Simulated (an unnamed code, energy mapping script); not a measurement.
# TiClO: J from the energies of magnetic orders, part 2 of 2

How strongly do the moments of TiClO couple under PBE+U with a computed U? The plan is to run several orders and fit a Heisenberg model.

PBE with U on Ti d by linear response, ortho-atomic projectors; plane waves, U on orthogonalised atomic orbitals unless named otherwise, collinear spin, no spin–orbit coupling.

So far. Step 8 (Order 5: uncompensated +++−, cell B of 12 atoms): The run ends ferrimagnetic, 6.04 meV a magnetic atom below the parallel order of its cell. Step 9 (Parallel start in cell C (12 atoms)): The run ends ferromagnetic. For each magnetic atom its energy differs from the parallel run of the first cell by 0.00 meV, an error that one common reference would have brought in.

The database entry behind the starting cell differs from later determinations by our own check (old inner coordinates), so it need not match the best structure at ambient conditions.

## (10) Compensated +−+− start in cell C (12 atoms)

This order reverses 2 of the 4 neighbours at 3.21 Å, 0 of the 2 neighbours at 3.38 Å and 2 of the 2 neighbours at 3.79 Å, counted for an average magnetic atom.

The input, input.yaml:

```yaml
crystal:
  lattice:
    - [-3.38, 0.0, 0.0]
    - [0.0, -7.58, 0.0]
    - [0.0, 3.79, 8.03]
  atoms:
    - { symbol: Ti, position: [0.0, 0.311, 0.122], spin: 1.0 }
    - { symbol: Ti, position: [0.0, 0.811, 0.122], spin: -1.0 }
    - { symbol: Ti, position: [0.5, 0.939, 0.878], spin: 1.0 }
    - { symbol: Ti, position: [0.5, 0.439, 0.878], spin: -1.0 }
    - { symbol: Cl, position: [0.5, 0.41, 0.32] }
    - { symbol: Cl, position: [0.5, 0.91, 0.32] }
    - { symbol: Cl, position: [0.0, 0.84, 0.68] }
    - { symbol: Cl, position: [0.0, 0.34, 0.68] }
    - { symbol: O, position: [0.5, 0.7175, 0.935] }
    - { symbol: O, position: [0.5, 0.2175, 0.935] }
    - { symbol: O, position: [0.0, 0.5325, 0.065] }
    - { symbol: O, position: [0.0, 0.0325, 0.065] }
magnetization:
  spin_polarized: true
kpoints:
  mp_grid: { grid: [8, 4, 4] }
hamiltonian:
  xc: pbe
  hubbard:
    sites:
      - { species: Ti, l: d, u_eff: 5.4 }
      - { site: 0, l: d, u_eff: 5.4, starting_ns: [{ spin: up, occupation_matrix: ti1_major }, { spin: down, occupation_matrix: ti1_minor }] }
      - { site: 1, l: d, u_eff: 5.4, starting_ns: [{ spin: up, occupation_matrix: ti1_minor }, { spin: down, occupation_matrix: ti1_major }] }
      - { site: 2, l: d, u_eff: 5.4, starting_ns: [{ spin: up, occupation_matrix: ti2_major }, { spin: down, occupation_matrix: ti2_minor }] }
      - { site: 3, l: d, u_eff: 5.4, starting_ns: [{ spin: up, occupation_matrix: ti2_minor }, { spin: down, occupation_matrix: ti2_major }] }
    projectors: ortho-atomic
    occupation_matrices:
      ti1_major:
        matrix:
          - [0.834, 0.0, 0.0, -0.303, 0.0]
          - [0.0, 0.192, 0.0, 0.0, 0.0]
          - [0.0, 0.0, 0.112, 0.0, 0.0]
          - [-0.303, 0.0, 0.0, 0.41, 0.0]
          - [0.0, 0.0, 0.0, 0.0, 0.101]
      ti1_minor:
        matrix:
          - [0.084, 0.0, 0.0, 0.068, 0.0]
          - [0.0, 0.18, 0.0, 0.0, 0.0]
          - [0.0, 0.0, 0.1, 0.0, 0.0]
          - [0.068, 0.0, 0.0, 0.189, 0.0]
          - [0.0, 0.0, 0.0, 0.0, 0.091]
      ti2_major:
        matrix:
          - [0.834, 0.0, 0.0, -0.303, 0.0]
          - [0.0, 0.192, 0.0, 0.0, 0.0]
          - [0.0, 0.0, 0.112, 0.0, 0.0]
          - [-0.303, 0.0, 0.0, 0.41, 0.0]
          - [0.0, 0.0, 0.0, 0.0, 0.101]
      ti2_minor:
        matrix:
          - [0.084, 0.0, 0.0, 0.068, 0.0]
          - [0.0, 0.18, 0.0, 0.0, 0.0]
          - [0.0, 0.0, 0.1, 0.0, 0.0]
          - [0.068, 0.0, 0.0, 0.189, 0.0]
          - [0.0, 0.0, 0.0, 0.0, 0.091]
scf:
  occupations: { method: fermi_dirac, width: 0.05 }
output:
  eigenvalues: true
```

Started as:

```
$ dft run input.yaml --threads 4 --pin off --max-ram 14336MiB --backend cpu --events-out ev --progress --plain --runs-dir out
```

The job ended after 19 s (4 threads of Arm Neoverse V2, shared host; peak memory 1.4 GiB; 76 s of CPU time).

The run ends antiferromagnetic, 0.01 meV a magnetic atom below the parallel order of its cell.

## (11) Run 8 (uncompensated +++−; cell C, 12 atoms)

This order reverses 2 of the 4 neighbours at 3.21 Å, 0 of the 2 neighbours at 3.38 Å and 1 of the 2 neighbours at 3.79 Å, counted for an average magnetic atom.

input.yaml: that of step 10 with these lines changed.

```diff
@@ -7,3 +7,3 @@
     - { symbol: Ti, position: [0.0, 0.311, 0.122], spin: 1.0 }
-    - { symbol: Ti, position: [0.0, 0.811, 0.122], spin: -1.0 }
+    - { symbol: Ti, position: [0.0, 0.811, 0.122], spin: 1.0 }
     - { symbol: Ti, position: [0.5, 0.939, 0.878], spin: 1.0 }
@@ -28,3 +28,3 @@
       - { site: 0, l: d, u_eff: 5.4, starting_ns: [{ spin: up, occupation_matrix: ti1_major }, { spin: down, occupation_matrix: ti1_minor }] }
-      - { site: 1, l: d, u_eff: 5.4, starting_ns: [{ spin: up, occupation_matrix: ti1_minor }, { spin: down, occupation_matrix: ti1_major }] }
+      - { site: 1, l: d, u_eff: 5.4, starting_ns: [{ spin: up, occupation_matrix: ti1_major }, { spin: down, occupation_matrix: ti1_minor }] }
       - { site: 2, l: d, u_eff: 5.4, starting_ns: [{ spin: up, occupation_matrix: ti2_major }, { spin: down, occupation_matrix: ti2_minor }] }
```

Run time: 38 s. Hardware: 4 threads; peak memory 1.1 GiB; 2.5 min of CPU time.

The run ends ferrimagnetic, 0.07 meV a magnetic atom below the parallel order of its cell.

## (12) From energies to couplings

Each energy difference is a sum of couplings weighted by the pairs that the order reverses. A few near shells are fitted to the differences by least squares. Energies are those extrapolated to zero occupation width, not the free energies F.

Energies from the parallel order of the same cell:

| order | atoms | energy (meV a magnetic atom) | moments (μB) | moments kept as typed | opposed neighbours at 3.21, 3.38, 3.79 Å |
| --- | --- | --- | --- | --- | --- |
| parallel in cell A | 6 | 0.00 | 0.69 | yes | 0, 0, 0 |
| compensated +− in cell A | 6 | -0.25 | 0.69 | yes | 4, 0, 0 |
| parallel in cell B | 12 | 0.00 | 0.69 | yes | 0, 0, 0 |
| compensated +−+− in cell B | 12 | -11.94 | 0.68 | yes | 2, 2, 0 |
| uncompensated +++− in cell B | 12 | -6.04 | 0.68 to 0.69 | yes | 2, 1, 0 |
| parallel in cell C | 12 | 0.00 | 0.69 | yes | 0, 0, 0 |
| compensated +−+− in cell C | 12 | -0.01 | 0.69 | yes | 2, 0, 2 |
| uncompensated +++− in cell C | 12 | -0.07 | 0.69 | yes | 2, 0, 1 |

Couplings from the energies, with E = −Σ J e·e over ordered pairs:

| pair | distance (Å) | neighbours | J (meV) |
| --- | --- | --- | --- |
| Ti–Ti | 3.21 | 4 | -0.0318 |
| Ti–Ti | 3.38 | 2 | -2.95 |
| Ti–Ti | 3.79 | 2 | 0.0289 |

These orders cannot tell some unfitted shells from fitted ones: the value at 3.21 Å holds J(3.21) + J(5.76) + J(6.25), the value at 3.38 Å holds J(3.38) + 2 J(5.08) and the value at 3.79 Å holds J(3.79) + 2 J(5.08); other unfitted shells add to the values wholly or in part. No temperature is drawn.

## (13) Against another level

The first set of orders, under PBE+U (3 eV), took 11 min of CPU time summed over its finished orders (seed run apart), these 11 min, beside 10 min for the response run.

| quantity | this set | first set |
| --- | --- | --- |
| J at 3.21 Å, meV | -0.0318 | -0.0606 |
| J at 3.38 Å, meV | -2.95 | -5.67 |
| J at 3.79 Å, meV | 0.0289 | 0.0835 |

The coupling that led in the first set goes from -5.67 to -2.95 meV.

## (14) What came out

| Property | Result |
| --- | --- |
| lowest order tried | compensated +−+− in cell B |
| largest fitted value (a combination of shells), Ti–Ti at 3.38 Å | -2.95 meV |

What this shows: Of the orders tried, TiClO prefers the order “compensated +−+− in cell B” under PBE+U (5.4 eV, computed), with 2 of 4 neighbours at 3.21 Å, 2 of 2 neighbours at 3.38 Å and 0 of 2 neighbours at 3.79 Å opposed. The coupling at 3.38 Å is 0.52 times that of the first set, at 2.0 times the CPU time. The largest fitted value is -3.0 meV, at 3.38 Å. It is a combination of shells that these orders cannot split, so neither its size nor its sign can be laid on that pair alone. The orders also reverse pairs at 5.08, 5.76 and 6.25 Å, which are not fitted, so the fitted values hold their part too. The 5 differences hold only 3 independent equations for a pair model, so the fit of 3 couplings has none to spare and its small miss tests the pair form alone. In the fitted orders moments change by up to 2.3 % against the parallel run of the same cell, so their size stays put. With a near shell that the orders cannot separate, no temperature is given.

[Logs and program files are shortened in this print: banners, set-up blocks, solver, clock and traceback lines can be left out without a mark of their own.]

[Logs are printed without paths, hosts, clocks, repeated set-up lines and the standing remarks that a program may print on its own settings, such as how far it seeks lower states.]

[Hosts, paths, dates, database ids (printed as entryN), source tags and the programs' standing remarks are cut or masked in the printed files.]

[Where a cell is said to come from a database of computed structures, the database is the Materials Project.]
